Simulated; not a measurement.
# A failed many-body run on CsSn2Br5 (I4/mcm)

Aim: the G0W0 gap of CsSn2Br5 (I4/mcm). The first input has a fault.

Calculated with an electronic-structure code; G0W0 on LDA, plane waves, PAW.

**1. The structure**

The structure is tetragonal, space group I4/mcm (No. 140). The conventional cell has a = 8.483 Å, b = 8.483 Å, c = 15.280 Å, α = 90.00°, β = 90.00°, γ = 90.00°. Cs has 10 Br at 3.69 to 3.82 Å nearest. Nearest to Sn lie 4 Br at 2.74 to 3.11 Å. Nearest to Br lie 4 Sn at 3.11 Å and 2 Cs at 3.82 Å. Nearest to Br lie 3 Sn at 2.74 to 3.50 Å and 2 Cs at 3.69 Å. Farther neighbours and most contacts between anions are not listed.

The cell and positions come from the Crystallography Open Database and are kept as given unless a step says otherwise. Spin-orbit coupling is left out unless a step names it. The default PAW set here is soft_2. Its files were made with PBE.

**2. First try**

Input file input.yaml:

```yaml
crystal:
  lattice:
    - [-4.2415, 4.2415, 7.64]
    - [4.2415, -4.2415, 7.64]
    - [4.2415, 4.2415, -7.64]
  atoms:
    - { symbol: Cs, position: [0.75, 0.75, 0.0] }
    - { symbol: Cs, position: [0.25, 0.25, 0.0] }
    - { symbol: Sn, position: [0.8191, 0.3191, 0.1382] }
    - { symbol: Sn, position: [0.3191, 0.1809, 0.5] }
    - { symbol: Sn, position: [0.1809, 0.6809, 0.8618] }
    - { symbol: Sn, position: [0.6809, 0.8191, 0.5] }
    - { symbol: Br, position: [0.5, 0.5, 0.0] }
    - { symbol: Br, position: [0.0, 0.0, 0.0] }
    - { symbol: Br, position: [0.7886, 0.2886, 0.8204] }
    - { symbol: Br, position: [0.2886, 0.4682, 0.5] }
    - { symbol: Br, position: [0.4682, 0.9682, 0.1796] }
    - { symbol: Br, position: [0.9682, 0.7886, 0.5] }
    - { symbol: Br, position: [0.7114, 0.5318, 0.5] }
    - { symbol: Br, position: [0.2114, 0.7114, 0.1796] }
    - { symbol: Br, position: [0.0318, 0.2114, 0.5] }
    - { symbol: Br, position: [0.5318, 0.0318, 0.8204] }
kpoints:
  mp_grid: { grid: [2, 2, 2] }
hamiltonian:
  xc: lda
scf:
  occupations: { method: fixed }
gw:
  n_empty_bands: 4
  ecut_chi: 40
  qp_bands: [v4, c4]
  qp_kpoints: band_edges
  screening: { model: contour_deformation }
```

Run with:

```sh
$ dft run input.yaml --threads 3 --pin off --max-ram 92160MiB --backend cuda --events-out ev --progress --plain --runs-dir out --devices 1 --max-vram 13GiB
```

Numbers of over 12 decimals in the logs are rounded to 6 here.

The log of the run:

```text
GPUs: using 1 of 1 available (devices: 1).
Engine: dft, x86_64-unknown-linux-gnu
Pseudopotentials: kind: paw
Pseudopotential: Cs, paw, valence charge 9, recommended cutoff 420 eV (normal), Cs.paw
Pseudopotential: Sn, paw, valence charge 14, recommended cutoff 420 eV (normal), Sn.paw
Pseudopotential: Br, paw, valence charge 7, recommended cutoff 420 eV (normal), Br.paw
Functional definition: SPW92
  exchange = slater_x
  correlation = pw_c
concurrent solve slots: 2 of 3 are kept, ahead of what memory takes: no pass of the eigensolver takes more rounds on 2
device memory: the entry about to start is reckoned to put 4.1 GiB on a device that reports 29.8 GiB free (of which the cap on the GPU budget leaves the run 13.0 GiB)
GPU FFT provider: cuFFT
GPU libraries: cuBLAS 13.8.2, cuFFT 12.4.0, cuSOLVER 12.3.4
Crystal: 16 atoms, lattice volume = 549.784 Å³
Basis set: ecut = 420 eV, 10805 PW (Γ)
Bands: 88, of which v1, the nominal top of the filled ones, is band 72 counted from 1 (71 counted from 0)
Symmetry: 16 space group operations
Space group: I4/mcm (ITA 140), of the structure as read, at distance tolerance 8.2e-5 Å
k-points: 4 of 8
Non-local potential: Cs, projectors of the file, l = 0: 3, l = 1: 2, l = 2: 2, l = 3: 2
Non-local potential: Sn, projectors of the file, l = 0: 2, l = 1: 2, l = 2: 2, l = 3: 2
Non-local potential: Br, projectors of the file, l = 0: 2, l = 1: 2, l = 2: 2
PAW form: soft (Blöchl's): semilocal exchange-correlation on the pseudo side does not see the compensation charge
PAW frozen core: Cs, regenerated for the run's functional, and the local potential with it (the file was generated under x = pbe(κ = 0.804, μ = 0.219515), c = pbe(β = 0.066725))
PAW frozen core: Sn, regenerated for the run's functional, and the local potential with it (the file was generated under x = pbe(κ = 0.804, μ = 0.219515), c = pbe(β = 0.066725))
PAW frozen core: Br, regenerated for the run's functional, and the local potential with it (the file was generated under x = pbe(κ = 0.804, μ = 0.219515), c = pbe(β = 0.066725))
PAW one-centre angular grid: Cs, 194 points (default); XC on 64 Gauss nodes
PAW one-centre angular grid: Sn, 590 points (default); XC on 64 Gauss nodes
PAW one-centre angular grid: Br, 110 points (default); XC on 64 Gauss nodes
Initial density: superposition of atomic densities (neutral atoms: chi_scale 0, normalization atom), corrected by the library's trained network
Initial wavefunctions: pseudopotential atomic-orbital guess
GPU buffer pool allocated for 373248 grid points (all kernels)
GPU transforms: local potential and band sums: pruned to the plane-wave sphere, on 72×72×72
Functional: x = slater, c = lda
SCF iter   1: F=—  HF=-61482.890337 eV  |F-HF|=—  |Δ(HF+E_count)|=         —  Δρ=4.29e-3  dr2=6.44e-2  ethr=1.77e-3  ⟨swp⟩=5.8  Hψ=1226  notcnv=0  defer=54
preconditioner: auto → Resta (q_TF=auto, 2.182 Å⁻¹)  ε∞=3.8  [insulator: Δε(μ)=2.253 eV  Ē_g=9.506 eV  n_scr=88 (ndim 8)  ℏωp=15.8 eV  f_vac=0.054  ε∞_Penn≈3.8]
SCF iter   2: F=—  HF=-61482.876993 eV  |F-HF|=—  |Δ(HF+E_count)|=   1.33e-2  Δρ=2.15e-3  dr2=1.87e-2  ethr=4.47e-5  ⟨swp⟩=2.2  Hψ=686  notcnv=0  defer=56
SCF iter   3: F=—  HF=-61482.872773 eV  |F-HF|=—  |Δ(HF+E_count)|=   4.22e-3  Δρ=3.45e-4  dr2=8.53e-4  ethr=1.30e-5  ⟨swp⟩=2.2  Hψ=436  notcnv=0  defer=56
SCF iter   4: F=—  HF=-61482.872726 eV  |F-HF|=—  |Δ(HF+E_count)|=   4.68e-5  Δρ=9.19e-5  dr2=8.39e-5  ethr=5.92e-7  ⟨swp⟩=2.2  Hψ=525  notcnv=0  defer=56
SCF iter   5: F=—  HF=-61482.872732 eV  |F-HF|=—  |Δ(HF+E_count)|=   5.75e-6  Δρ=2.50e-5  dr2=6.37e-6  ethr=5.83e-8  ⟨swp⟩=2.0  Hψ=459  notcnv=0  defer=50
SCF iter   6: F=—  HF=-61482.872732 eV  |F-HF|=—  |Δ(HF+E_count)|=   6.83e-7  Δρ=7.23e-6  dr2=4.23e-7  ethr=4.43e-9  ⟨swp⟩=2.0  Hψ=574  notcnv=0  defer=50
[...]
E_band       = -915.625208
  E_kinetic    = 2362.464323
  E_local      = -8744.131099  (includes V_loc(G=0)·N_el)
  E_nonlocal   = 668.014532
  E_hartree    = 4026.795759
  E_xc         = -4474.882873
  E_vxc        = -1695.949188  (∫ρ·V_xc dr)
  E_paw        = -47375.139657  (= ΣΔE_a)
  E_vpaw       = -1559.617101  (= ΣTr[D̂ρ^β])
  E_aug_tail   = -0.000006  (compensation charges beyond the density's cutoff)
  E_ewald      = -7950.299530
  E_core_change = 4.305818  (= ΣΔE_core)
  E_smearing   = -0.000000  (= −TS)
  E_closure    = 0.000000  (closes the sum)
  Σ components = -61482.872732   (vs F -61482.872732, Δ=0.00e0)
--- Band table (eV) ---
  k-point 0: bands = [... 68 lower, 2.6340, 2.7201, 3.0024, 3.0024, 5.5336, 6.1715, 6.6748, 6.8147, ... 12 higher]
  k-point 1: bands = [... 68 lower, 2.9170, 2.9657, 3.0597, 3.2068, 5.8607, 5.8607, 6.7963, 6.8721, ... 12 higher]
  k-point 2: bands = [... 68 lower, 2.6449, 2.6449, 3.2291, 3.2291, 6.6124, 6.6124, 6.7500, 6.7500, ... 12 higher]
  k-point 3: bands = [... 68 lower, 2.7661, 2.9199, 3.0500, 3.0500, 5.5205, 5.9568, 6.2021, 6.8454, ... 12 higher]
--- G₀W₀: contour deformation, 5 samples at zero and on the imaginary axis and 1 off it, 8 q-points, 4 empty bands' worth ---
  eigenvalues of the whole cell's RPA ε∞ on this k-mesh (on a slab, of 1 + 4πα/V) = 1.7377, 3.2465, 3.2465; static W/v taken at q = 0 is 0.369023
  gw.qp_kpoints: band_edges: 4 of 4 stored k-points solved, in 1 pass; an edge of the gap read off the rows below is read off those points alone
  `?` marks the rows in doubt; gw_qp.tsv's column doubts and the gw_qp event give each row's grounds
    ik  band        ε_KS         Σx   Σc(E_QP)       V_xc       Z   E_QP_lin       E_QP  E_QP is
     0    69      2.6340   -19.5188     2.5038   -16.0237  0.7557     1.5935     1.6427  root
     0    70      2.7201   -17.8190     2.0140   -15.3961  0.7668     2.3041     2.3113  root
     0    71      3.0024   -17.8918     1.8688   -15.7891  0.7820     2.7666     2.7685  root
     0    72      3.0024   -17.8918     1.8688   -15.7891  0.7820     2.7666     2.7685  root
     0    73      5.5336    -7.4682    -1.9197   -11.7923  0.8126     8.3361     7.9381  root ?
     0    74      6.1715    -9.4290    -1.8297   -13.6192  0.8136     8.8944     8.5320  root ?
     0    75      6.6748    -7.8212    -1.5180   -12.2172  0.8564     9.8135     9.5529  root ?
     0    76      6.8147    -7.9826    -1.5863   -12.3448  0.8454     9.8489     9.5906  root ?
     1    69      2.9170   -18.3105     1.9832   -15.8743  0.7753     2.4560     2.4641  root
     1    70      2.9657   -18.2302     1.9441   -15.9027  0.7776     2.5766     2.5822  root
     1    71      3.0597   -17.9807     1.8530   -15.8943  0.7811     2.8244     2.8263  root
     1    72      3.2068   -18.3138     1.8475   -16.2334  0.7838     2.9721     2.9739  root
     1    73      5.8607    -8.7547    -1.8058   -12.9380  0.8162     8.6010     8.2381  root ?
     1    74      5.8607    -8.7547    -1.8058   -12.9380  0.8162     8.6010     8.2381  root ?
     1    75      6.7963    -7.8176    -1.5012   -12.1375  0.8544     9.8619     9.6151  root ?
     1    76      6.8721    -7.7727    -1.4689   -12.1525  0.8608    10.0412     9.7831  root ?
     2    69      2.6449   -18.0958     2.0425   -15.5816  0.7673     2.1636     2.1732  root
     2    70      2.6449   -18.0958     2.0425   -15.5816  0.7673     2.1636     2.1732  root
     2    71      3.2291   -18.5228     1.9017   -16.2572  0.7825     2.8605     2.8653  root
     2    72      3.2291   -18.5228     1.9017   -16.2572  0.7825     2.8605     2.8653  root
     2    73      6.6124    -8.4956    -1.7899   -12.8982  0.8193     9.5166     9.2250  root ?
     2    74      6.6124    -8.4956    -1.7899   -12.8982  0.8193     9.5166     9.2250  root ?
     2    75      6.7500    -8.3744    -1.7596   -12.8238  0.8270     9.7359     9.4398  root ?
     2    76      6.7500    -8.3744    -1.7596   -12.8238  0.8270     9.7359     9.4398  root ?
     3    69      2.7661   -19.8213     2.4818   -16.3372  0.7591     1.7149     1.7638  root
     3    70      2.9199   -18.4723     1.9627   -16.0666  0.7766     2.4693     2.4770  root
     3    71      3.0500   -17.9370     1.8701   -15.8369  0.7830     2.8181     2.8199  root
     3    72      3.0500   -17.9370     1.8701   -15.8369  0.7830     2.8181     2.8199  root
     3    73      5.5205    -7.4248    -1.9127   -11.7419  0.8132     8.3220     7.9250  root ?
     3    74      5.9568    -8.6249    -1.8340   -12.8437  0.8184     8.7152     8.3417  root ?
     3    75      6.2021    -7.1386    -1.4782   -11.4114  0.8571     9.2220     8.9966  root ?
     3    76      6.8454    -8.7846    -1.4549   -12.9785  0.8505     9.8143     9.5844  root ?
[key lines of the parts left out:]
SCF converged after 7 iterations
Free energy (F): -61482.872732 eV
Fermi energy:    3.229121 eV
```

Run time: 9.7 s. Hardware: 1 × NVIDIA H100 80GB HBM3 (shared by 6 runs) with 3 threads of AMD EPYC 7R13 (Zen 3), shared host; peak memory 1.3 GiB; 10 s of CPU time.

In the SCF lines HF is the Harris–Foulkes energy and dr2 the Hartree energy of the density residual, in eV; the loop may stop once dr2 is under the threshold and the program's other checks hold. Hψ counts applications of the Hamiltonian.

Q: What is the fault?

The run ended normally, though the input holds a fault or crude settings.

The fault: four empty bands in G0W0. The sums over empty states are cut off almost at the gap, so screening and correlation are far from complete.

It printed a gap of 4.95 eV, which is an artefact of the settings.

**3. A better input**

G0W0 replaces the xc potential by the self-energy, built once from these orbitals. Only a window of levels is corrected, while the sums run over the empty bands that the input names.

input.yaml: that of step 2 with these lines changed.

```diff
@@ -29,4 +29,4 @@
 gw:
-  n_empty_bands: 4
-  ecut_chi: 40
+  n_empty_bands: 495
+  ecut_chi: 54
   qp_bands: [v4, c4]
```

The log of the run:

```text
GPUs: using 1 of 1 available (devices: 1).
[...]
GPU FFT provider: cuFFT
GPU libraries: cuBLAS 13.8.2, cuFFT 12.4.0, cuSOLVER 12.3.4
Crystal: 16 atoms, lattice volume = 549.784 Å³
Basis set: ecut = 420 eV, 10805 PW (Γ)
Bands: 88, of which v1, the nominal top of the filled ones, is band 72 counted from 1 (71 counted from 0)
Symmetry: 16 space group operations
[...]
k-points: 4 of 8
[...]
GPU buffer pool allocated for 373248 grid points (all kernels)
[...]
SCF iter   1: F=—  HF=-61482.890337 eV  |F-HF|=—  |Δ(HF+E_count)|=         —  Δρ=4.29e-3  dr2=6.44e-2  ethr=1.77e-3  ⟨swp⟩=5.8  Hψ=1226  notcnv=0  defer=54
[...]
SCF iter   7: F=-61482.872732 eV  HF=-61482.872732 eV  |F-HF|=2.98e-8  |Δ(HF+E_count)|=   1.69e-8  Δρ=2.27e-6  dr2=4.58e-8  ethr=6.94e-11  ⟨swp⟩=18.0  Hψ=2068  notcnv=0
SCF 1 converged in 7 iterations: F = -61482.872732 eV  dr2 = 4.58e-8
[...]
0    69      2.6340   -19.5188     2.9856   -16.0237  0.7509     2.1187     2.1245  root
     0    70      2.7201   -17.8190     2.0785   -15.3961  0.7581     2.3734     2.3758  root
     0    71      3.0024   -17.8918     1.8293   -15.7891  0.7660     2.7277     2.7290  root
     0    72      3.0024   -17.8918     1.8293   -15.7891  0.7660     2.7277     2.7290  root
     0    73      5.5336    -7.4682    -3.3811   -11.7923  0.7898     6.4910     6.4766  root
     0    74      6.1715    -9.4290    -3.1982   -13.6192  0.7837     7.1801     7.1634  root
     0    75      6.6748    -7.8212    -3.4249   -12.2172  0.7898     7.6627     7.6458  root
     0    76      6.8147    -7.9826    -3.3694   -12.3448  0.7889     7.8248     7.8074  root
[...]
3    73      5.5205    -7.4248    -3.3771   -11.7419  0.7901     6.4747     6.4605  root
     3    74      5.9568    -8.6249    -3.2519   -12.8437  0.7882     6.9389     6.9236  root
     3    75      6.2021    -7.1386    -3.3567   -11.4114  0.7983     7.1316     7.1180  root
     3    76      6.8454    -8.7846    -3.2074   -12.9785  0.7906     7.8485     7.8318  root
[key lines of the parts left out:]
SCF converged after 7 iterations
Free energy (F): -61482.872732 eV
Fermi energy:    3.229121 eV
```

Wall time 27 s (1 × NVIDIA H100 80GB HBM3 (shared by 6 runs) with 3 threads); peak memory 2 GiB.

This step gave:

```
bands summed                                 : 567
RPA ε∞ on this mesh (eigenvalues)            : 3.640, 5.164, 5.164
plane waves in the screening matrix          : 493
q-points in the mesh                         : 8
G0W0 gap on the mesh                         : 3.488 eV
k of the valence top                         : 0, 0, -0.5
k of the conduction bottom                   : -0.5, -0.5, -0.5
starting gap on the mesh                     : 2.291 eV
Z at the valence top                         : 0.7662
Z at the conduction bottom                   : 0.7901
least direct G0W0 gap on the computed points : 3.681 eV
```

The gap on the mesh goes from 2.29 eV to 3.49 eV, a correction of +1.20 eV, though a band edge has moved to another state.

**4. Results**

* first try: converged after 9.7 s
* better run: G0W0 gap on the mesh 3.49 eV (2×2×2 mesh, 495 empty bands, screening to 54 eV)

The second run differs in: empty bands and screening cutoff (eV). Bands and cutoff are finite, so the gap is not at the basis limit. The miss can reach some tenths of an eV and take either sign; the mesh is an error of its own. The many-body steps are scalar-relativistic: spin-orbit coupling is not in them.

[Paths, hosts, dates, memory and timing lines, banners, echoed tables and standing remarks are left out of the program output.]

[Logs are printed without paths, hosts, clocks, repeated set-up lines and the standing remarks that a program may print on its own settings, such as how far it seeks lower states.]

[Runs of the session that timed out or met a known fault of the program may be left out.]

[Cells called generated may have been cut or substituted from an entry of the Crystallography Open Database or the Materials Project.]

[Hosts, paths, dates, database ids (printed as entryN), source tags and the programs' standing remarks are cut or masked in the printed files.]
